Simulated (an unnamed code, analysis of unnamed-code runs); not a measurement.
# Charge state 0 of V_Al in Al2O3 (R-3c)

Aim: the structure, spin and electronic states of V_Al in Al2O3 (R-3c) with charge 0. The model is a cell of 80 host atoms with 1 Al taken out.

Main program and level: unnamed code; plane-wave PAW DFT, PBE; relaxation and single points of a defect supercell.

### Step 1. The starting structure

The cell holds 79 atoms: 31 Al and 48 O. Cell: a = 10.361 Å, b = 10.361 Å, c = 10.361 Å, α = 55.3°, β = 55.3°, γ = 55.3°. It derives from Al2O3 (space group R-3c). Nearest the centre at fractional (0.426, 0.426, 0.426): O25 at 1.87 Å, O48 at 1.87 Å, O19 at 1.87 Å, O17 at 1.99 Å, O46 at 1.99 Å, O24 at 1.99 Å, Al1 at 2.68 Å, Al32 at 2.82 Å.

Structure file:

```xyz
79
Lattice="4.8079 2.7758 8.7484 -4.8079 2.7758 8.7484 0.0000 -5.5517 8.7484" Properties=species:S:1:pos:R:3 pbc="T T T"
Al    0.0000    0.0000    8.5020
Al    0.0000    0.0000    1.9407
Al    0.0000    0.0000    4.6206
O     0.9320   -1.3879    5.4678
O     1.6680    0.1132    7.6549
O    -1.6680   -0.1132    5.4678
O     0.7360    1.5011    5.4678
O    -0.7360   -1.5011    7.6549
O    -0.9320    1.3879    7.6549
Al    0.0000   -2.7758   12.8762
Al    0.0000   -2.7758   15.5562
Al    0.0000   -2.7758    6.3149
Al    0.0000   -2.7758    8.9948
O     0.9320   -4.1637    9.8420
O     1.6680   -2.6626   12.0291
O    -1.6680   -2.8890    9.8420
O     0.7360   -1.2747    9.8420
O    -0.7360   -4.2769   12.0291
O    -0.9320   -1.3879   12.0291
Al   -2.4039    1.3879   12.8762
Al   -2.4039    1.3879   15.5562
Al   -2.4039    1.3879    6.3149
Al   -2.4039    1.3879    8.9948
O    -1.4719    0.0000    9.8420
O    -0.7360    1.5011   12.0291
O    -4.0719    1.2747    9.8420
O    -1.6680    2.8890    9.8420
O    -3.1399   -0.1132   12.0291
O    -3.3360    2.7758   12.0291
Al   -2.4039   -1.3879   17.2504
Al   -2.4039   -1.3879   19.9304
Al   -2.4039   -1.3879   10.6891
Al   -2.4039   -1.3879   13.3691
O    -1.4719   -2.7758   14.2162
O    -0.7360   -1.2747   16.4033
O    -4.0719   -1.5011   14.2162
O    -1.6680    0.1132   14.2162
O    -3.1399   -2.8890   16.4033
O    -3.3360    0.0000   16.4033
Al    2.4039    1.3879   12.8762
Al    2.4039    1.3879   15.5562
Al    2.4039    1.3879    6.3149
Al    2.4039    1.3879    8.9948
O     3.3360    0.0000    9.8420
O     4.0719    1.5011   12.0291
O     0.7360    1.2747    9.8420
O     3.1399    2.8890    9.8420
O     1.6680   -0.1132   12.0291
O     1.4719    2.7758   12.0291
Al    2.4039   -1.3879   17.2504
Al    2.4039   -1.3879   19.9304
Al    2.4039   -1.3879   10.6891
Al    2.4039   -1.3879   13.3691
O     3.3360   -2.7758   14.2162
O     4.0719   -1.2747   16.4033
O     0.7360   -1.5011   14.2162
O     3.1399    0.1132   14.2162
O     1.6680   -2.8890   16.4033
O     1.4719    0.0000   16.4033
Al    0.0000    2.7758   17.2504
Al    0.0000    2.7758   19.9304
Al    0.0000    2.7758   10.6891
Al    0.0000    2.7758   13.3691
O     0.9320    1.3879   14.2162
O     1.6680    2.8890   16.4033
O    -1.6680    2.6626   14.2162
O     0.7360    4.2769   14.2162
O    -0.7360    1.2747   16.4033
O    -0.9320    4.1637   16.4033
Al    0.0000    0.0000   21.6246
Al    0.0000    0.0000   24.3046
Al    0.0000    0.0000   15.0633
Al    0.0000    0.0000   17.7433
O     0.9320   -1.3879   18.5904
O     1.6680    0.1132   20.7775
O    -1.6680   -0.1132   18.5904
O     0.7360    1.5011   18.5904
O    -0.7360   -1.5011   20.7775
O    -0.9320    1.3879   20.7775
```

The host's dielectric constants go in as inputs: (3.29, 3.29, 3.26) for the electrons alone, (9.66, 9.66, 11.75) with the ions, from a response run on this crystal (DFPT, PBEsol) at that run's own cell.

The cell's shortest repeat is 9.6 Å.

The run is spin-polarised, with the moment locked to 1 μB.

### Step 2. Relaxation, PBE

Random displacements of about 0.05 Å break the site symmetry at the start, so that the relaxation can reach a distorted minimum if there is one. Forces are taken at the zone centre alone. The electron count is odd, so at least one spin is unpaired; this run locks the moment at 1 μB.

Input file q0_M1.relax_smeared/input.yaml:

```yaml
crystal:
  lattice:
    - [2.40394176, 1.38791642, 4.3742071]
    - [-2.40394176, 1.38791642, 4.3742071]
    - [0.0, -2.77583285, 4.3742071]
  atoms:
    - { symbol: Al, position: [0.64788771, 0.64788771, 0.64788771] }
    - { symbol: Al, position: [0.85211229, 0.85211229, 0.85211229] }
    - { symbol: Al, position: [0.14788771, 0.14788771, 0.14788771] }
    - { symbol: Al, position: [0.35211229, 0.35211229, 0.35211229] }
    - { symbol: O, position: [0.44385086, 0.05614914, 0.75] }
    - { symbol: O, position: [0.94385086, 0.25, 0.55614914] }
    - { symbol: O, position: [0.05614914, 0.75, 0.44385086] }
    - { symbol: O, position: [0.75, 0.44385086, 0.05614914] }
    - { symbol: O, position: [0.25, 0.55614914, 0.94385086] }
    - { symbol: O, position: [0.55614914, 0.94385086, 0.25] }
  supercell: [2, 2, 2]
  defects: [{ vacancy: 1 }]
basis:
  ecutwfc: 420
  xc_grid: 2
hamiltonian:
  xc: pbe
  pseudopotentials: { kind: paw, paw: { folder: soft_1 } }
kpoints:
  mp_grid: { grid: [1, 1, 1] }
magnetization:
  spin_polarized: true
  initial_magnetization: 1
  spin_locking: { lock_magnetization: hard }
scf:
  occupations: { method: fermi_dirac, width: 0.01 }
  max_iter: 80
output:
  forces: true
  charged_corrections: { epsilon: [3.29, 3.29, 3.26], static_epsilon: [9.66, 9.66, 11.75] }
relax:
  f_tol: 0.01
  max_steps: 80
  random_displacement: { amplitude: 0.05, seed: 9088 }
checkpoint:
  write: "../q0_M1.relax_smeared.run"
  compress: false
  write_wavefunctions: true
  write_every: 100000
```

On the command line:

```
$ dft run input.yaml --threads 4 --pin off --max-ram 7536MiB --backend cpu --events-out ev --progress --plain --runs-dir out
```

Numbers of over 12 decimals in the logs are rounded to 6 here.

What it wrote:

```text
[... repeated set-up lines and file paths are left out, and long positions are rounded to six places ...]
Engine: dft, aarch64-unknown-linux-gnu
Pseudopotentials: kind: paw
Pseudopotential: Al, paw, valence charge 3, recommended cutoff 420 eV (normal), soft_1/Al.paw
Pseudopotential: O, paw, valence charge 6, recommended cutoff 420 eV (normal), soft_1/O.paw
Functional definition: PBE
  parameter kappa = 0.804
  parameter beta = 0.066725
  exchange = pbe_x(kappa = kappa, mu = beta*pi^2/3)
  correlation = pbe_c(beta = beta)
Crystal: 79 atoms, lattice volume = 700.532 Å³
Basis set: ecut = 420 eV, 13721 PW (Γ), exchange–correlation on 144×144×144 points (8 copies of the dense FFT grid, shifted against one another)
Bands: 270, of which v1, the nominal top of the filled ones, is band 191 counted from 1 (190 counted from 0)
Symmetry: 1 space group operations
k-points: 1
Non-local potential: Al, projectors of the file, l = 0: 2, l = 1: 2, l = 2: 1
Non-local potential: O, projectors of the file, l = 0: 2, l = 1: 2, l = 2: 1
PAW form: soft (Blöchl's): semilocal exchange-correlation on the pseudo side does not see the compensation charge
PAW one-centre angular grid: Al, 110 points (default); XC on 64 Gauss nodes
PAW one-centre angular grid: O, 110 points (default); XC on 64 Gauss nodes
Initial density: superposition of atomic densities (chi_scale 0.1, normalization cell, long waves kept (reshape's long-wave potential 0.23 eV rms))
Starting moments: Σ|m| = 1 μB on 79 of 79 sites
Initial wavefunctions: pseudopotential atomic-orbital guess
Functional: x = pbe(κ = 0.804, μ = 0.219515), c = pbe(β = 0.066725)
SCF iter   1: F=—  HF=-44031.995345 eV  |F-HF|=—  |Δ(HF+E_count)|=         —  Δρ=6.70e-2 (↑6.51e-2 ↓6.70e-2)  dr2=1.17e2  dr2_m=4.47e-1  M=1.000 μB ∫|m|=1.020 μB  β_m=0.30  ethr=3.10e-3  ⟨swp⟩=6.0  Hψ=2302  notcnv=0  defer=96
preconditioner: auto → Resta (q_TF=auto, 2.465 Å⁻¹)  ε∞=3.3  [insulator: Δε(μ)=0.116 eV  Ē_g=17.903 eV  σ=0.010 eV  W_gap=0.99  n_scr=174 (ndim 8)  ℏωp=27.4 eV  f_vac=0.000  D(μ)=0.63/eV (n_scr^D=0)  ε∞_Penn≈3.3]
spin=Collinear: Resta preconditioning applied to the charge; magnetization (m = ρ↑ − ρ↓) channel mixes plain (no charge-response kernel on spin).
SCF iter   2: F=—  HF=-44012.503171 eV  |F-HF|=—  |Δ(HF+E_count)|=    1.95e1  Δρ=4.07e-2 (↑3.67e-2 ↓4.07e-2)  dr2=4.36e1  dr2_m=3.99e-1  M=1.000 μB ∫|m|=1.047 μB  β_m=0.37  ethr=3.10e-3  ⟨swp⟩=2.5  Hψ=1021  notcnv=0  defer=140
SCF iter   3: F=—  HF=-44007.576293 eV  |F-HF|=—  |Δ(HF+E_count)|=    4.93e0  Δρ=3.24e-2 (↑2.88e-2 ↓3.24e-2)  dr2=2.70e1  dr2_m=3.29e-1  M=1.000 μB ∫|m|=1.082 μB  β_m=0.37  ethr=3.10e-3  ⟨swp⟩=3.0  Hψ=1431  notcnv=0  defer=148
SCF iter   4: F=—  HF=-44006.260048 eV  |F-HF|=—  |Δ(HF+E_count)|=    1.32e0  Δρ=2.74e-2 (↑2.43e-2 ↓2.74e-2)  dr2=1.90e1  dr2_m=2.63e-1  M=1.000 μB ∫|m|=1.132 μB  β_m=0.33  ethr=3.10e-3  ⟨swp⟩=4.0  Hψ=730  notcnv=0  defer=148
SCF iter   5: F=—  HF=-44005.074254 eV  |F-HF|=—  |Δ(HF+E_count)|=    1.19e0  Δρ=2.53e-2 (↑2.16e-2 ↓2.53e-2)  dr2=1.48e1  dr2_m=3.27e-1  M=1.000 μB ∫|m|=1.175 μB  β_m=0.48  ethr=3.10e-3  ⟨swp⟩=2.0  Hψ=638  notcnv=0  defer=149
SCF iter   6: F=—  HF=-44006.800720 eV  |F-HF|=—  |Δ(HF+E_count)|=    1.73e0  Δρ=3.25e-2 (↑2.10e-2 ↓3.25e-2)  dr2=2.31e1  dr2_m=3.53e-1  M=1.000 μB ∫|m|=1.123 μB  β_m=0.35  ethr=3.10e-3  ⟨swp⟩=3.0  Hψ=785  notcnv=0  defer=149
SCF iter   7: F=—  HF=-44004.993773 eV  |F-HF|=—  |Δ(HF+E_count)|=    1.81e0  Δρ=1.78e-2 (↑1.25e-2 ↓1.78e-2)  dr2=5.34e0  dr2_m=4.58e-1  M=1.000 μB ∫|m|=2.081 μB  β_m=0.31  ethr=3.10e-3  ⟨swp⟩=2.0  Hψ=632  notcnv=0  defer=149
SCF iter   8: F=—  HF=-44004.978768 eV  |F-HF|=—  |Δ(HF+E_count)|=   1.50e-2  Δρ=2.11e-2 (↑1.16e-2 ↓2.11e-2)  dr2=7.78e0  dr2_m=2.61e-1  M=1.000 μB ∫|m|=1.193 μB  β_m=0.28  ethr=1.40e-3  ⟨swp⟩=1.5  Hψ=507  notcnv=0  defer=149
SCF iter   9: F=—  HF=-44004.875822 eV  |F-HF|=—  |Δ(HF+E_count)|=   1.03e-1  Δρ=1.53e-2 (↑1.53e-2 ↓1.31e-2)  dr2=6.01e0  dr2_m=1.50e-1  M=1.000 μB ∫|m|=1.639 μB  β_m=0.48  ethr=1.40e-3  ⟨swp⟩=2.0  Hψ=398  notcnv=0  defer=149
SCF iter  10: F=—  HF=-44004.852536 eV  |F-HF|=—  |Δ(HF+E_count)|=   2.33e-2  Δρ=1.48e-2 (↑1.21e-2 ↓1.48e-2)  dr2=5.17e0  dr2_m=3.74e-1  M=1.000 μB ∫|m|=2.457 μB  β_m=0.50  ethr=1.40e-3  ⟨swp⟩=2.0  Hψ=639  notcnv=0  defer=148
SCF iter  11: F=—  HF=-44004.688161 eV  |F-HF|=—  |Δ(HF+E_count)|=   1.64e-1  Δρ=1.58e-2 (↑1.58e-2 ↓9.73e-3)  dr2=4.22e0  dr2_m=3.11e-1  M=1.000 μB ∫|m|=2.144 μB  β_m=0.39  ethr=1.36e-3  ⟨swp⟩=1.5  Hψ=394  notcnv=0  defer=148
SCF iter  12: F=—  HF=-44004.651649 eV  |F-HF|=—  |Δ(HF+E_count)|=   3.65e-2  Δρ=1.65e-2 (↑1.65e-2 ↓9.36e-3)  dr2=4.27e0  dr2_m=4.14e-1  M=1.000 μB ∫|m|=2.629 μB  β_m=0.33  ethr=1.11e-3  ⟨swp⟩=1.5  Hψ=623  notcnv=0  defer=148
SCF iter  13: F=—  HF=-44004.557864 eV  |F-HF|=—  |Δ(HF+E_count)|=   9.38e-2  Δρ=1.20e-2 (↑1.20e-2 ↓6.65e-3)  dr2=1.65e0  dr2_m=3.09e-1  M=1.000 μB ∫|m|=2.596 μB  β_m=0.11  ethr=1.11e-3  ⟨swp⟩=1.0  Hψ=392  notcnv=0  defer=148
SCF iter  14: F=—  HF=-44004.561379 eV  |F-HF|=—  |Δ(HF+E_count)|=   3.52e-3  Δρ=1.17e-2 (↑1.17e-2 ↓5.01e-3)  dr2=1.11e0  dr2_m=3.17e-1  M=1.000 μB ∫|m|=2.503 μB  β_m=0.31  ethr=4.33e-4  ⟨swp⟩=1.0  Hψ=392  notcnv=0  defer=148
SCF iter  15: F=—  HF=-44004.985048 eV  |F-HF|=—  |Δ(HF+E_count)|=   4.24e-1  Δρ=2.00e-2 (↑1.32e-2 ↓2.00e-2)  dr2=5.57e0  dr2_m=8.73e-1  M=1.000 μB ∫|m|=2.785 μB  β_m=0.31  ethr=2.91e-4  ⟨swp⟩=2.0  Hψ=922  notcnv=0  defer=148  recentre
SCF iter  16: F=—  HF=-44004.684748 eV  |F-HF|=—  |Δ(HF+E_count)|=   3.00e-1  Δρ=1.13e-2 (↑1.13e-2 ↓9.16e-3)  dr2=1.91e0  dr2_m=3.29e-1  M=1.000 μB ∫|m|=2.796 μB  β_m=0.02  ethr=2.91e-4  ⟨swp⟩=3.0  Hψ=707  notcnv=0  defer=148
SCF iter  17: F=—  HF=-44004.694381 eV  |F-HF|=—  |Δ(HF+E_count)|=   9.63e-3  Δρ=1.06e-2 (↑1.06e-2 ↓7.96e-3)  dr2=1.41e0  dr2_m=3.21e-1  M=1.000 μB ∫|m|=2.774 μB  β_m=0.18  ethr=2.91e-4  ⟨swp⟩=2.0  Hψ=509  notcnv=0  defer=148
SCF iter  18: F=—  HF=-44005.064250 eV  |F-HF|=—  |Δ(HF+E_count)|=   3.70e-1  Δρ=1.93e-2 (↑8.00e-3 ↓1.93e-2)  dr2=4.92e0  dr2_m=5.42e-1  M=1.000 μB ∫|m|=3.027 μB  β_m=0.20  ethr=2.91e-4  ⟨swp⟩=3.0  Hψ=813  notcnv=0  defer=148  recentre
SCF iter  19: F=—  HF=-44004.776644 eV  |F-HF|=—  |Δ(HF+E_count)|=   2.88e-1  Δρ=1.41e-2 (↑8.98e-3 ↓1.41e-2)  dr2=2.64e0  dr2_m=4.67e-1  M=1.000 μB ∫|m|=2.859 μB  β_m=0.15  ethr=2.91e-4  ⟨swp⟩=3.0  Hψ=820  notcnv=0  defer=148
SCF iter  20: F=—  HF=-44004.737196 eV  |F-HF|=—  |Δ(HF+E_count)|=   3.94e-2  Δρ=1.19e-2 (↑3.02e-3 ↓1.19e-2)  dr2=1.46e0  dr2_m=2.38e-1  M=1.000 μB ∫|m|=2.868 μB  β_m=0.58  ethr=2.91e-4  ⟨swp⟩=2.0  Hψ=401  notcnv=0  defer=148
[...]
SCF iter   1: F=—  HF=-44007.600388 eV  |F-HF|=—  |Δ(HF+E_count)|=         —  Δρ=1.10e-3 (↑1.10e-3 ↓1.69e-4)  dr2=1.09e-2  dr2_m=1.97e-3  M=1.000 μB ∫|m|=2.916 μB  β_m=0.30  ethr=1.77e-5  ⟨swp⟩=4.0  Hψ=890  notcnv=0  defer=148
SCF iter   2: F=—  HF=-44007.602267 eV  |F-HF|=—  |Δ(HF+E_count)|=   1.88e-3  Δρ=3.55e-3 (↑3.55e-3 ↓2.08e-4)  dr2=1.17e-1  dr2_m=1.88e-2  M=1.000 μB ∫|m|=2.921 μB  β_m=0.19  ethr=2.86e-6  ⟨swp⟩=2.0  Hψ=624  notcnv=0  defer=148  recentre
SCF iter   3: F=—  HF=-44007.600255 eV  |F-HF|=—  |Δ(HF+E_count)|=   2.01e-3  Δρ=1.04e-4 (↑7.17e-5 ↓1.04e-4)  dr2=1.09e-4  dr2_m=2.21e-5  M=1.000 μB ∫|m|=2.916 μB  β_m=0.35  ethr=2.86e-6  ⟨swp⟩=2.0  Hψ=397  notcnv=0  defer=148
SCF iter   4: F=—  HF=-44007.600293 eV  |F-HF|=—  |Δ(HF+E_count)|=   3.72e-5  Δρ=5.21e-4 (↑5.21e-4 ↓4.56e-5)  dr2=2.52e-3  dr2_m=4.31e-4  M=1.000 μB ∫|m|=2.916 μB  β_m=0.35  ethr=2.85e-8  ⟨swp⟩=2.5  Hψ=683  notcnv=0  defer=148
SCF iter   5: F=—  HF=-44007.600276 eV  |F-HF|=—  |Δ(HF+E_count)|=   1.70e-5  Δρ=4.16e-4 (↑4.16e-4 ↓3.61e-5)  dr2=1.68e-3  dr2_m=2.73e-4  M=1.000 μB ∫|m|=2.916 μB  β_m=0.28  ethr=2.85e-8  ⟨swp⟩=2.0  Hψ=632  notcnv=0  defer=148
SCF iter   6: F=—  HF=-44007.600259 eV  |F-HF|=—  |Δ(HF+E_count)|=   1.67e-5  Δρ=1.47e-4 (↑1.47e-4 ↓1.53e-5)  dr2=1.74e-4  dr2_m=3.20e-5  M=1.000 μB ∫|m|=2.916 μB  β_m=0.64  ethr=2.85e-8  ⟨swp⟩=2.0  Hψ=630  notcnv=0  defer=148
SCF iter   7: F=—  HF=-44007.600240 eV  |F-HF|=—  |Δ(HF+E_count)|=   1.93e-5  Δρ=1.91e-5 (↑1.69e-5 ↓1.91e-5)  dr2=5.89e-6  dr2_m=8.48e-7  M=1.000 μB ∫|m|=2.916 μB  β_m=0.63  ethr=2.85e-8  ⟨swp⟩=1.0  Hψ=392  notcnv=0  defer=148
SCF iter   8: F=—  HF=-44007.600787 eV  |F-HF|=—  |Δ(HF+E_count)|=   5.47e-4  Δρ=1.76e-5 (↑1.76e-5 ↓5.58e-6)  dr2=2.58e-6  dr2_m=5.59e-7  M=1.000 μB ∫|m|=2.916 μB  β_m=0.67  ethr=1.55e-9  ⟨swp⟩=2.0  Hψ=618  notcnv=0  defer=148
SCF iter   9: F=—  HF=-44007.600787 eV  |F-HF|=—  |Δ(HF+E_count)|=   9.74e-8  Δρ=7.26e-6 (↑7.26e-6 ↓4.03e-6)  dr2=6.97e-7  dr2_m=1.13e-7  M=1.000 μB ∫|m|=2.916 μB  β_m=0.80  ethr=6.77e-10  ⟨swp⟩=2.0  Hψ=630  notcnv=0  defer=148
SCF iter  10: F=—  HF=-44007.600787 eV  |F-HF|=—  |Δ(HF+E_count)|=   9.18e-9  Δρ=1.71e-5 (↑1.71e-5 ↓5.12e-6)  dr2=3.21e-6  dr2_m=4.71e-7  M=1.000 μB ∫|m|=2.916 μB  β_m=0.62  ethr=1.83e-10  ⟨swp⟩=2.0  Hψ=760  notcnv=0  defer=148  recentre
SCF iter  11: F=—  HF=-44007.600787 eV  |F-HF|=—  |Δ(HF+E_count)|=   6.47e-8  Δρ=6.05e-6 (↑6.05e-6 ↓2.85e-6)  dr2=5.57e-7  dr2_m=5.93e-8  M=1.000 μB ∫|m|=2.916 μB  β_m=0.52  ethr=1.83e-10  ⟨swp⟩=2.0  Hψ=581  notcnv=0  defer=148
SCF iter  12: F=—  HF=-44007.600787 eV  |F-HF|=—  |Δ(HF+E_count)|=   8.32e-9  Δρ=7.02e-6 (↑7.02e-6 ↓9.39e-7)  dr2=4.15e-7  dr2_m=8.43e-8  M=1.000 μB ∫|m|=2.916 μB  β_m=0.76  ethr=1.46e-10  ⟨swp⟩=1.0  Hψ=392  notcnv=0  defer=148
SCF iter  13: F=—  HF=-44007.600787 eV  |F-HF|=—  |Δ(HF+E_count)|=   1.07e-8  Δρ=1.20e-5 (↑1.20e-5 ↓4.90e-7)  dr2=1.32e-6  dr2_m=2.24e-7  M=1.000 μB ∫|m|=2.916 μB  β_m=0.57  ethr=1.09e-10  ⟨swp⟩=1.0  Hψ=392  notcnv=0  defer=148  recentre
SCF iter  14: F=—  HF=-44007.600787 eV  |F-HF|=—  |Δ(HF+E_count)|=   1.15e-8  Δρ=4.40e-6 (↑4.40e-6 ↓5.40e-7)  dr2=1.93e-7  dr2_m=3.14e-8  M=1.000 μB ∫|m|=2.916 μB  β_m=0.66  ethr=1.09e-10  ⟨swp⟩=1.0  Hψ=392  notcnv=0  defer=148
SCF iter  15: F=-44007.600787 eV  HF=-44007.600787 eV  |F-HF|=8.37e-9  |Δ(HF+E_count)|=   9.02e-9  Δρ=4.98e-7 (↑2.83e-7 ↓4.98e-7)  dr2=9.48e-9  dr2_m=2.83e-10  M=1.000 μB ∫|m|=2.916 μB  ethr=2.62e-11  ⟨swp⟩=3.0  Hψ=937  notcnv=0
SCF 10 converged in 15 iterations: F = -44007.600787 eV  dr2 = 9.48e-9
relax step  10: F+E_penalty+E_count = -44007.60078668 eV  Δ(F+E_penalty+E_count) = -1.423e-4 eV  max|allowed force component| = 4.769e-3 eV/Å  Δτ_max = 0.0023 Å  (15 SCF iters, accepted)
NSCF: frozen V_eff on 1 k-points
the band table was solved once a step of the walk had ended and its energy, with any forces and stress, was formed, with the checks that follow a solve (2584 applications of the Hamiltonian). They found nothing against the state; [...]
SCF converged after 15 iterations
Stability checked in part: among states of this total moment the steps that led to this state did not find it unstable. No probe was made; neither looks for a lower state of another moment (fixed_total_moment; see scf.lower_state_search)
Magnetization: 1.0000 μB (191.0000 up, 190.0000 down)
Absolute magnetization: 2.9235 μB (∫|ρ↑−ρ↓|, with the PAW one-centre terms)
Spin contamination: 0.9794 ħ² per cell (⟨S²⟩ above its minimum at these occupations)
Per-site moments (μB) at R_I (Å): [(0.00168631, 0.782088), (-9.454212652802614e-5, 0.771642), (1.269070046840371e-5, 0.771120), [... 76 left out ...]
Free energy (F): -44007.600787 eV
Harris-Foulkes:  -44007.600787 eV  (|F-HF|=8.37e-9)
Internal energy: -44007.586859 eV  (E = F + TS)
E sigma→0 (E₀):  -44007.593823 eV
Entropy (-TS):   -0.013928 eV (-0.176 meV/atom)
Fermi energy:    7.351068 (↑ 7.351068, ↓ 7.325563) eV
--- Per-component energies (eV) ---
  E_band       = 291.956691
  E_kinetic    = 9054.001605
  E_local      = -16181.784577  (includes V_loc(G=0)·N_el)
  E_nonlocal   = 2796.302519
  E_hartree    = 6118.059137
  E_xc         = -4681.749578
  E_vxc        = -5394.757840  (∫ρ·V_xc dr)
  E_paw        = -22385.719431  (= ΣΔE_a)
  E_vpaw       = -2217.961172  (= ΣTr[D̂ρ^β])
  E_aug_tail   = 0.037859  (compensation charges beyond the density's cutoff)
  E_ewald      = -18726.734393
  E_smearing   = -0.013928  (= −TS)
  E_closure    = -0.000000  (closes the sum)
  Σ components = -44007.600787   (vs F -44007.600787, Δ=0.00e0)
--- Forces (eV/Å), atoms counted from 1 ---
  atom   1  Al     0.00132901    -0.00350572     0.00223679
  atom   2  Al     0.00006726    -0.00060556    -0.00009634
  [... 14 atoms left out ...]
  atom  17  O      0.00180628     0.00119474    -0.00016015
  [... 1 atom left out ...]
  atom  19  O     -0.00216022    -0.00051844     0.00079721
  [... 4 atoms left out ...]
  atom  24  O     -0.00112868    -0.00233518    -0.00120084
  atom  25  O     -0.00153513     0.00194372     0.00390990
  [... 6 atoms left out ...]
  atom  32  Al    -0.00034074     0.00008221     0.00258019
  [... 13 atoms left out ...]
  atom  46  O      0.00004805     0.00169848     0.00050894
  [... 1 atom left out ...]
  atom  48  O     -0.00116265    -0.00028143     0.00063682
  [... 3 atoms left out ...]
  atom  52  Al    -0.00350591    -0.00102369    -0.00275980
  [... 9 atoms left out ...]
  atom  62  Al     0.00180909    -0.00435538    -0.00446915
  [... 17 atoms left out ...]
  max |Σ_I F_I| component: 1.25e-5 eV/Å
--- Band table (eV) ---
  k-point 0 ↑: bands = ["-11.9874", "-11.0962", "-11.0313", "-11.0307", [... 262 left out ...] "19.9903", "20.0304", "20.0310", "20.0696"]
  k-point 0 ↓: bands = ["-11.9558", "-11.0322", "-11.0090", "-10.9447", [... 262 left out ...] "19.9899", "20.0394", "20.0398", "20.0925"]
--- Relaxed structure (10 steps of the walk, 10 accepted, 0 SCFs on fresh bases) ---
  F+E_penalty+E_count = -44007.60078668 eV   max|allowed force component| = 4.769e-3 eV/Å
  atoms:
    - { symbol: Al, position: [0.328232, 0.329087, 0.328560] }
    - { symbol: Al, position: [0.073483, 0.074322, 0.073893] }
    [... 14 atoms left out ...]
    - { symbol: O, position: [0.370687, 0.208227, 0.531150] }
    [... 1 atom left out ...]
    - { symbol: O, position: [0.259060, 0.476873, 0.643484] }
    [... 4 atoms left out ...]
    - { symbol: O, position: [0.207623, 0.531555, 0.370969] }
    - { symbol: O, position: [0.476127, 0.643885, 0.259437] }
    [... 6 atoms left out ...]
    - { symbol: Al, position: [0.084518, 0.570889, 0.565693] }
    [... 13 atoms left out ...]
    - { symbol: O, position: [0.530783, 0.371438, 0.207867] }
    [... 1 atom left out ...]
    - { symbol: O, position: [0.643114, 0.259828, 0.476534] }
    [... 3 atoms left out ...]
    - { symbol: Al, position: [0.565478, 0.085207, 0.570517] }
    [... 9 atoms left out ...]
    - { symbol: Al, position: [0.570113, 0.566265, 0.084825] }
    [... 17 atoms left out ...]
```

Elapsed: 2.1 min, on 4 threads of Arm Neoverse V2, shared host; peak memory 1.4 GiB; 8 min of CPU time.

[end of part 1 of 2]

[Logs are printed without paths, hosts, clocks, repeated set-up lines and the standing remarks that a program may print on its own settings, such as how far it seeks lower states.]

[Hosts, paths, dates, database ids (printed as entryN), source tags and the programs' standing remarks are cut or masked in the printed files.]

[A defect's name tells the site on which it was built; relaxed atoms can leave that site.]

[For some hosts the program warned that the k-mesh of the response run may be too coarse for force constants and the static dielectric constant; such warnings are not shown here.]
